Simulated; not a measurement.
# Be_Sr (0) in a 54-atom cell of SrO (Fm-3m)

Wanted: the geometry of Be_Sr at charge 0 in SrO (Fm-3m), and the states that it brings. We take a cell of 54 host atoms with 1 Sr taken out and 1 Be put in.

Calculated with an electronic-structure code; plane-wave PAW DFT, r2SCAN and PBEsol; relaxation and single points of a defect supercell.

**1. Starting point**

The cell holds 54 atoms: 26 Sr, 27 O and 1 Be. Its edges and angles: a = 10.947 Å, b = 10.947 Å, c = 10.947 Å, α = 60.0°, β = 60.0°, γ = 60.0°. It derives from SrO (space group Fm-3m). Nearest the centre at fractional (0.500, 0.500, 0.500): Be27 at 0.00 Å, O30 at 2.58 Å, O36 at 2.58 Å, O52 at 2.58 Å, O48 at 2.58 Å, O46 at 2.58 Å, O34 at 2.58 Å, Sr11 at 3.65 Å.

As a file:

```xyz
54
Lattice="0.0000 7.7404 7.7404 7.7404 0.0000 7.7404 7.7404 7.7404 0.0000" Properties=species:S:1:pos:R:3 pbc="T T T"
Sr    2.5801    2.5801    2.5801
O     0.0000    0.0000    0.0000
Sr    5.1603    5.1603    2.5801
O     2.5801    2.5801    0.0000
Sr    7.7404    7.7404    2.5801
O     5.1603    5.1603    0.0000
Sr    5.1603    2.5801    5.1603
O     2.5801    0.0000    2.5801
Sr    7.7404    5.1603    5.1603
O     5.1603    2.5801    2.5801
Sr   10.3205    7.7404    5.1603
O     7.7404    5.1603    2.5801
Sr    7.7404    2.5801    7.7404
O     5.1603    0.0000    5.1603
Sr   10.3205    5.1603    7.7404
O     7.7404    2.5801    5.1603
Sr   12.9007    7.7404    7.7404
O    10.3205    5.1603    5.1603
Sr    2.5801    5.1603    5.1603
O     0.0000    2.5801    2.5801
Sr    5.1603    7.7404    5.1603
O     2.5801    5.1603    2.5801
Sr    7.7404   10.3205    5.1603
O     5.1603    7.7404    2.5801
Sr    5.1603    5.1603    7.7404
O     2.5801    2.5801    5.1603
Be    7.7404    7.7404    7.7404
O     5.1603    5.1603    5.1603
Sr   10.3205   10.3205    7.7404
O     7.7404    7.7404    5.1603
Sr    7.7404    5.1603   10.3205
O     5.1603    2.5801    7.7404
Sr   10.3205    7.7404   10.3205
O     7.7404    5.1603    7.7404
Sr   12.9007   10.3205   10.3205
O    10.3205    7.7404    7.7404
Sr    2.5801    7.7404    7.7404
O     0.0000    5.1603    5.1603
Sr    5.1603   10.3205    7.7404
O     2.5801    7.7404    5.1603
Sr    7.7404   12.9007    7.7404
O     5.1603   10.3205    5.1603
Sr    5.1603    7.7404   10.3205
O     2.5801    5.1603    7.7404
Sr    7.7404   10.3205   10.3205
O     5.1603    7.7404    7.7404
Sr   10.3205   12.9007   10.3205
O     7.7404   10.3205    7.7404
Sr    7.7404    7.7404   12.9007
O     5.1603    5.1603   10.3205
Sr   10.3205   10.3205   12.9007
O     7.7404    7.7404   10.3205
Sr   12.9007   12.9007   12.9007
O    10.3205   10.3205   10.3205
```

Known beforehand: the electronic dielectric constant, 3.86, and the static one, 21.43, computed on the host (DFPT, PBEsol, on the r2SCAN cell), and a cell off the functional's own equilibrium shifts the ionic part.

The cell's shortest repeat is 10.9 Å.

**2. Relaxation, r2SCAN**

Each atom starts 0.05 Å or so off its site in a random direction: a symmetric start keeps its symmetry, and would miss off-centre moves and Jahn–Teller distortions. Forces are taken at one point at (¼, ¼, ¼).

The input, q0.relax/input.yaml:

```yaml
crystal:
  lattice:
    - [0.0, 2.58013597, 2.58013597]
    - [2.58013597, 0.0, 2.58013597]
    - [2.58013597, 2.58013597, 0.0]
  atoms:
    - { symbol: Sr, position: [0.5, 0.5, 0.5] }
    - { symbol: O, position: [0.0, 0.0, 0.0] }
  supercell: [3, 3, 3]
  defects: [{ substitution: { at: 26, symbol: Be } }]
basis:
  ecutwfc: 500
  xc_grid: 2
hamiltonian:
  xc: r2scan
  pseudopotentials: { kind: paw, paw: { folder: soft_1 } }
kpoints:
  mp_grid: { grid: [1, 1, 1], shift: [0.25, 0.25, 0.25] }
scf:
  occupations: { method: fixed }
  max_iter: 80
output:
  forces: true
  charged_corrections: { epsilon: 3.86, static_epsilon: 21.43 }
relax:
  f_tol: 0.02
  max_steps: 80
  random_displacement: { amplitude: 0.05, seed: 9896 }
checkpoint:
  write: "../q0.relax.run"
  compress: false
  write_wavefunctions: true
  write_every: 100000
```

Command:

```
$ dft run input.yaml --threads 4 --pin off --max-ram 15073MiB --backend cpu --events-out ev --progress --plain --runs-dir out
```

Numbers of over 12 decimals in the logs are rounded to 6 here.

Log:

```text
[... repeated set-up lines and file paths are left out, and long positions are rounded to six places ...]
Engine: dft, aarch64-unknown-linux-gnu
Pseudopotentials: kind: paw
Pseudopotential: Sr, paw, valence charge 10, recommended cutoff 500 eV (meta_gga), soft_1/Sr.paw
Pseudopotential: O, paw, valence charge 6, recommended cutoff 500 eV (meta_gga), soft_1/O.paw
Pseudopotential: Be, paw, valence charge 2, recommended cutoff 500 eV (meta_gga), soft_1/Be.paw
Functional definition: r2SCAN
  parameter k0 = 0.174
  parameter k1 = 0.065
  parameter a1 = 4.9479
  exchange = r2scan_x(k0 = k0, k1 = k1, a1 = a1)
  correlation = r2scan_c
Crystal: 54 atoms, lattice volume = 927.516 Å³
Basis set: ecut = 500 eV, 23505 PW (Γ), exchange–correlation on 160×160×160 points (8 copies of the dense FFT grid, shifted against one another)
Bands: 266, of which v1, the nominal top of the filled ones, is band 212 counted from 1 (211 counted from 0)
Symmetry: 1 space group operations
k-points: 1
Non-local potential: Sr, projectors of the file, l = 0: 3, l = 1: 2, l = 2: 2
Non-local potential: O, projectors of the file, l = 0: 2, l = 1: 2, l = 2: 1
Non-local potential: Be, projectors of the file, l = 0: 2, l = 1: 2, l = 2: 1
PAW form: soft (Blöchl's): semilocal exchange-correlation on the pseudo side does not see the compensation charge
PAW frozen core: Sr, regenerated for the run's functional (the file was generated under x = pbe(κ = 0.804, μ = 0.219515), c = pbe(β = 0.066725))
PAW frozen core: O, regenerated for the run's functional (the file was generated under x = pbe(κ = 0.804, μ = 0.219515), c = pbe(β = 0.066725))
PAW frozen core: Be, regenerated for the run's functional (the file was generated under x = pbe(κ = 0.804, μ = 0.219515), c = pbe(β = 0.066725))
PAW one-centre angular grid: Sr, 302 points (default); XC on 160 Gauss nodes
PAW one-centre angular grid: O, 302 points (default); XC on 160 Gauss nodes
PAW one-centre angular grid: Be, 302 points (default); XC on 224 Gauss nodes
Initial density: superposition of atomic densities (chi_scale 0.1, normalization cell, long waves kept (reshape's long-wave potential 0.22 eV rms))
Initial wavefunctions: pseudopotential atomic-orbital guess
Functional: x = r2scan, c = r2scan; τ floored in thin density (d = 2e-4 eV/Å³)
SCF iter   1: F=—  HF=-107966.938483 eV  |F-HF|=—  |Δ(HF+E_count)|=         —  Δρ=7.47e-2  dr2=5.31e1  dr2_τ=1.97e0  ethr=3.10e-3  ⟨swp⟩=12.0  Hψ=1241  notcnv=0  defer=54
preconditioner: auto → Resta (q_TF=auto, 2.395 Å⁻¹)  ε∞=3.2  [insulator: Δε(μ)=2.167 eV  Ē_g=16.032 eV  n_scr=180 (ndim 8)  ℏωp=23.5 eV  f_vac=0.000  ε∞_Penn≈3.2]
SCF iter   2: F=—  HF=-107962.804404 eV  |F-HF|=—  |Δ(HF+E_count)|=    4.13e0  Δρ=3.16e-2  dr2=1.34e1  dr2_τ=1.43e0  ethr=3.10e-3  ⟨swp⟩=5.0  Hψ=519  notcnv=0  defer=50
SCF iter   3: F=—  HF=-107961.793996 eV  |F-HF|=—  |Δ(HF+E_count)|=    1.01e0  Δρ=1.65e-2  dr2=2.94e0  dr2_τ=1.94e-1  ethr=3.10e-3  ⟨swp⟩=3.0  Hψ=369  notcnv=0  defer=50
SCF iter   4: F=—  HF=-107962.309504 eV  |F-HF|=—  |Δ(HF+E_count)|=   5.16e-1  Δρ=8.99e-3  dr2=8.50e-1  dr2_τ=4.64e-2  ethr=6.92e-4  ⟨swp⟩=4.0  Hψ=305  notcnv=0  defer=52
SCF iter   5: F=—  HF=-107962.307850 eV  |F-HF|=—  |Δ(HF+E_count)|=   1.65e-3  Δρ=3.25e-3  dr2=1.09e-1  dr2_τ=1.09e-2  ethr=2.00e-4  ⟨swp⟩=6.0  Hψ=455  notcnv=0  defer=52
SCF iter   6: F=—  HF=-107962.302935 eV  |F-HF|=—  |Δ(HF+E_count)|=   4.91e-3  Δρ=5.87e-4  dr2=3.75e-3  dr2_τ=1.93e-4  ethr=2.57e-5  ⟨swp⟩=6.0  Hψ=385  notcnv=0  defer=52
SCF iter   7: F=—  HF=-107962.306401 eV  |F-HF|=—  |Δ(HF+E_count)|=   3.47e-3  Δρ=5.14e-4  dr2=2.14e-3  dr2_τ=2.13e-4  ethr=8.83e-7  ⟨swp⟩=2.0  Hψ=454  notcnv=0  defer=52
SCF iter   8: F=—  HF=-107962.306117 eV  |F-HF|=—  |Δ(HF+E_count)|=   2.84e-4  Δρ=8.72e-5  dr2=5.77e-5  dr2_τ=5.65e-6  ethr=5.04e-7  ⟨swp⟩=2.0  Hψ=393  notcnv=0  defer=52
SCF iter   9: F=-107962.306131 eV  HF=-107962.306134 eV  |F-HF|=2.72e-6  |Δ(HF+E_count)|=   1.66e-5  Δρ=2.81e-5  dr2=6.35e-6  dr2_τ=7.22e-7  ethr=2.36e-9  ⟨swp⟩=6.0  Hψ=1004  notcnv=0
SCF 1 converged in 9 iterations: F = -107962.306131 eV  dr2 = 6.35e-6
  greatest PAW one-centre occupation: 0.989 electrons in one spin orbital (limit 2), on the Sr atom at site 38 (counted from 0), in its partial waves of l = 0
relax step   1: F+E_penalty+E_count = -107962.30613091 eV  Δ(F+E_penalty+E_count) = +0.000e0 eV  max|allowed force component| = 8.027e-1 eV/Å  Δτ_max = 0.0000 Å  (9 SCF iters, dr2 threshold 1.00e-5 eV, accepted)
[... the SCF cycles and remarks between the steps are left out from here to the last step ...]
relax step   2: F+E_penalty+E_count = -107962.90039337 eV  Δ(F+E_penalty+E_count) = -5.943e-1 eV  max|allowed force component| = 1.102e0 eV/Å  Δτ_max = 0.1995 Å  (7 SCF iters, dr2 threshold 4.03e-5 eV, accepted)
relax step   3: F+E_penalty+E_count = -107963.44172970 eV  Δ(F+E_penalty+E_count) = -5.413e-1 eV  max|allowed force component| = 1.050e0 eV/Å  Δτ_max = 0.1536 Å  (6 SCF iters, dr2 threshold 7.59e-5 eV, accepted)
relax step   4: F+E_penalty+E_count = -107963.96959789 eV  Δ(F+E_penalty+E_count) = -5.279e-1 eV  max|allowed force component| = 1.543e0 eV/Å  Δτ_max = 0.1954 Å  (6 SCF iters, dr2 threshold 1.00e-4 eV, accepted)
relax step   5: F+E_penalty+E_count = -107964.62211891 eV  Δ(F+E_penalty+E_count) = -6.525e-1 eV  max|allowed force component| = 1.129e0 eV/Å  Δτ_max = 0.1921 Å  (6 SCF iters, dr2 threshold 1.00e-4 eV, accepted)
relax step   6: F+E_penalty+E_count = -107965.24317166 eV  Δ(F+E_penalty+E_count) = -6.211e-1 eV  max|allowed force component| = 2.073e0 eV/Å  Δτ_max = 0.1956 Å  (6 SCF iters, dr2 threshold 1.00e-4 eV, accepted)
relax step   7: F+E_penalty+E_count = -107965.90049906 eV  Δ(F+E_penalty+E_count) = -6.573e-1 eV  max|allowed force component| = 8.937e-1 eV/Å  Δτ_max = 0.1951 Å  (6 SCF iters, dr2 threshold 1.00e-4 eV, accepted)
relax step   8: F+E_penalty+E_count = -107966.25417155 eV  Δ(F+E_penalty+E_count) = -3.537e-1 eV  max|allowed force component| = 7.727e-1 eV/Å  Δτ_max = 0.2000 Å  (6 SCF iters, dr2 threshold 1.00e-4 eV, accepted)
relax step   9: F+E_penalty+E_count = -107966.60348188 eV  Δ(F+E_penalty+E_count) = -3.493e-1 eV  max|allowed force component| = 6.459e-1 eV/Å  Δτ_max = 0.1967 Å  (6 SCF iters, dr2 threshold 1.00e-4 eV, accepted)
relax step  10: F+E_penalty+E_count = -107966.72286713 eV  Δ(F+E_penalty+E_count) = -1.194e-1 eV  max|allowed force component| = 2.384e-1 eV/Å  Δτ_max = 0.1465 Å  (6 SCF iters, dr2 threshold 1.00e-4 eV, accepted)
relax step  11: F+E_penalty+E_count = -107966.73664703 eV  Δ(F+E_penalty+E_count) = -1.378e-2 eV  max|allowed force component| = 2.233e-2 eV/Å  Δτ_max = 0.0346 Å  (5 SCF iters, dr2 threshold 7.74e-6 eV, accepted)
SCF iter   1: F=—  HF=-107966.735037 eV  |F-HF|=—  |Δ(HF+E_count)|=         —  Δρ=1.61e-4  dr2=1.55e-4  dr2_τ=2.44e-3  ethr=2.45e-7  ⟨swp⟩=5.0  Hψ=639  notcnv=0  defer=52
SCF iter   2: F=—  HF=-107966.735167 eV  |F-HF|=—  |Δ(HF+E_count)|=   1.31e-4  Δρ=7.33e-5  dr2=3.37e-5  dr2_τ=3.65e-6  ethr=3.66e-8  ⟨swp⟩=2.0  Hψ=486  notcnv=0  defer=52
SCF iter   3: F=—  HF=-107966.736883 eV  |F-HF|=—  |Δ(HF+E_count)|=   1.72e-3  Δρ=3.45e-5  dr2=8.84e-6  dr2_τ=1.23e-6  ethr=7.94e-9  ⟨swp⟩=2.0  Hψ=405  notcnv=0  defer=51
SCF iter   4: F=—  HF=-107966.736883 eV  |F-HF|=—  |Δ(HF+E_count)|=   3.87e-7  Δρ=9.50e-6  dr2=7.42e-7  dr2_τ=8.14e-8  ethr=2.08e-9  ⟨swp⟩=2.0  Hψ=395  notcnv=0  defer=51
SCF iter   5: F=-107966.736884 eV  HF=-107966.736884 eV  |F-HF|=1.99e-8  |Δ(HF+E_count)|=   5.83e-7  Δρ=2.30e-6  dr2=5.74e-8  dr2_τ=7.55e-9  ethr=2.36e-11  ⟨swp⟩=3.0  Hψ=1099  notcnv=0
SCF 12 converged in 5 iterations: F = -107966.736884 eV  dr2 = 5.74e-8
relax step  12: F+E_penalty+E_count = -107966.73688361 eV  Δ(F+E_penalty+E_count) = -2.366e-4 eV  max|allowed force component| = 3.070e-3 eV/Å  Δτ_max = 0.0037 Å  (5 SCF iters, accepted)
NSCF: frozen V_eff on 1 k-points
the band table was solved once a step of the walk had ended and its energy, with any forces and stress, was formed, with the checks that follow a solve (1419 applications of the Hamiltonian). They found nothing against the state; [...]
iter 1 solved again at ethr=1.36e-11 eV; its pass at ethr=3.10e-3 eV (dr2=5.76e-8 eV) is discarded
SCF iter   1: F=—  HF=-107966.736884 eV  |F-HF|=—  |Δ(HF+E_count)|=         —  Δρ=2.30e-6  dr2=5.74e-8  dr2_τ=7.55e-9  ethr=1.36e-11  ⟨swp⟩=1.0  Hψ=738  notcnv=0
SCF iter   2: F=-107966.736884 eV  HF=-107966.736884 eV  |F-HF|=1.17e-8  |Δ(HF+E_count)|=   1.59e-8  Δρ=1.39e-6  dr2=2.34e-8  dr2_τ=9.96e-10  ethr=1.35e-11  ⟨swp⟩=3.0  Hψ=640  notcnv=0
SCF 13 converged in 2 iterations: F = -107966.736884 eV  dr2 = 2.34e-8
NSCF: frozen V_eff on 1 k-points
the band table was solved once a step of the walk had ended and its energy, with any forces and stress, was formed, with the checks that follow a solve (955 applications of the Hamiltonian). They found nothing against the state; [...]
SCF converged after 2 iterations
Free energy (F): -107966.736884 eV
Harris-Foulkes:  -107966.736884 eV  (|F-HF|=1.17e-8)
Internal energy: -107966.736884 eV  (E = F + TS)
E sigma→0 (E₀):  -107966.736884 eV
Fermi energy:    7.223495 eV
--- Per-component energies (eV) ---
  E_band       = -1972.909956
  E_kinetic    = 10731.325523
  E_local      = -24055.213130  (includes V_loc(G=0)·N_el)
  E_nonlocal   = 7445.248438
  E_hartree    = 6557.953909
  E_xc         = -6278.793563
  E_vxc        = -7294.397806  (∫ρ·V_xc dr)
  E_paw        = -75008.704858  (= ΣΔE_a)
  E_vpaw       = -2335.491161  (= ΣTr[D̂ρ^β])
  E_aug_tail   = 0.007252  (compensation charges beyond the density's cutoff)
  E_vtau       = 419.701825  (kinetic-family band-sum trace: ∫τ·v_τ [+ j·A + Jᵃ·Aᵃ] dr)
  E_ewald      = -27353.889076
  E_core_change = -4.671379  (= ΣΔE_core)
  E_smearing   = -0.000000  (= −TS)
  E_closure    = 0.000000  (closes the sum)
  Σ components = -107966.736884   (vs F -107966.736884, Δ=0.00e0)
--- Forces (eV/Å), atoms counted from 1 ---
  atom   1  Sr     0.00067737    -0.00010522     0.00020175
  atom   2  O      0.00046849    -0.00017378    -0.00026688
  [... 6 atoms left out ...]
  atom   9  Sr     0.00059375     0.00188224    -0.00107832
  [... 1 atom left out ...]
  atom  11  Sr     0.00117890    -0.00078213    -0.00153099
  [... 3 atoms left out ...]
  atom  15  Sr     0.00182579     0.00190414    -0.00089798
  [... 11 atoms left out ...]
  atom  27  Be    -0.00104651    -0.00093167     0.00012854
  [... 2 atoms left out ...]
  atom  30  O      0.00041832    -0.00064790    -0.00172394
  [... 3 atoms left out ...]
  atom  34  O     -0.00061404    -0.00155258     0.00027434
  [... 1 atom left out ...]
  atom  36  O      0.00006687     0.00152017     0.00074384
  [... 9 atoms left out ...]
  atom  46  O     -0.00248477    -0.00011316    -0.00014714
  [... 1 atom left out ...]
  atom  48  O      0.00176256     0.00097137     0.00140956
  [... 3 atoms left out ...]
  atom  52  O     -0.00010744     0.00002476     0.00188043
  [... 2 atoms left out ...]
  max |Σ_I F_I| component: 3.43e-3 eV/Å
--- Band table (eV) ---
  k-point 0: bands = ["-26.3958", "-26.3566", "-26.3550", "-26.2284", [... 258 left out ...] "15.2273", "15.2367", "15.3422", "15.3663"]
--- Relaxed structure (12 steps of the walk, 12 accepted, 0 SCFs on fresh bases) ---
  F+E_penalty+E_count = -107966.73688361 eV   max|allowed force component| = 3.070e-3 eV/Å
  atoms:
    - { symbol: Sr, position: [0.164694, 0.164142, 0.170933] }
    - { symbol: O, position: [0.006094, 0.005535, -0.017442] }
    [... 6 atoms left out ...]
    - { symbol: Sr, position: [0.174163, 0.506173, 0.496174] }
    [... 1 atom left out ...]
    - { symbol: Sr, position: [0.159853, 0.498286, 0.843357] }
    [... 3 atoms left out ...]
    - { symbol: Sr, position: [0.174153, 0.823341, 0.496224] }
    [... 11 atoms left out ...]
    - { symbol: Be, position: [0.458124, 0.457558, 0.626533] }
    [... 2 atoms left out ...]
    - { symbol: O, position: [0.363732, 0.363148, 0.654957] }
    [... 3 atoms left out ...]
    - { symbol: O, position: [0.319630, 0.682665, 0.314774] }
    [... 1 atom left out ...]
    - { symbol: O, position: [0.363677, 0.617955, 0.654793] }
    [... 9 atoms left out ...]
    - { symbol: O, position: [0.683209, 0.319088, 0.314772] }
    [... 1 atom left out ...]
    - { symbol: O, position: [0.618518, 0.363104, 0.654795] }
    [... 3 atoms left out ...]
    - { symbol: O, position: [0.683281, 0.682737, 0.314764] }
    [... 2 atoms left out ...]
```

It took 3.9 min on 4 threads of Arm Neoverse V1, shared host; peak memory 2.2 GiB; 15 min of CPU time.

Step by step:

```
step  energy less that of the first step (eV)  largest force component (eV/Å)
   1                                   0.0000                          0.8027
   2                                  -0.5943                          1.1020
   3                                  -1.1356                          1.0495
   4                                  -1.6635                          1.5435
   5                                  -2.3160                          1.1286
   6                                  -2.9370                          2.0726
   7                                  -3.5944                          0.8937
   8                                  -3.9480                          0.7727
   9                                  -4.2974                          0.6459
  10                                  -4.4167                          0.2384
  11                                  -4.4305                          0.0223
  12                                  -4.4308                          0.0031
```

The atoms that moved most (Å, from the sites as typed, ahead of the random displacement, the mean shift of all atoms taken out):

```csv
atom,dx,dy,dz,length
Be27,0.649,0.649,-0.649,1.124
O36,-0.471,0.136,-0.138,0.510
O48,0.136,-0.471,-0.138,0.510
O30,0.138,0.138,0.470,0.509
O52,-0.022,-0.022,0.257,0.259
O34,-0.022,-0.256,0.022,0.258
O46,-0.256,-0.022,0.022,0.258
O2,-0.094,-0.094,0.094,0.163
```

The largest force component ends at 0.0031 eV/Å, within the tolerance of 0.02 eV/Å. The energy fell by 4.43 eV, counted from the randomly displaced start.

Neighbours of Be27 at the end:

| atom | distance (Å) |
| --- | --- |
| O48 | 1.630 |
| O36 | 1.630 |
| O30 | 1.630 |
| Sr23 | 2.889 |
| Sr11 | 2.889 |
| Sr29 | 2.889 |
| O26 | 3.416 |
| O46 | 3.612 |
| O34 | 3.612 |
| O52 | 3.612 |

(Part 1 of 2 ends here.)

[Logs are printed without paths, hosts, clocks, repeated set-up lines and the standing remarks that a program may print on its own settings, such as how far it seeks lower states.]

[Hosts, paths, dates, database ids (printed as entryN), source tags and the programs' standing remarks are cut or masked in the printed files.]

[A defect's name tells the site on which it was built; relaxed atoms can leave that site.]

[For some hosts the program warned that the k-mesh of the response run may be too coarse for force constants and the static dielectric constant; such warnings are not shown here.]
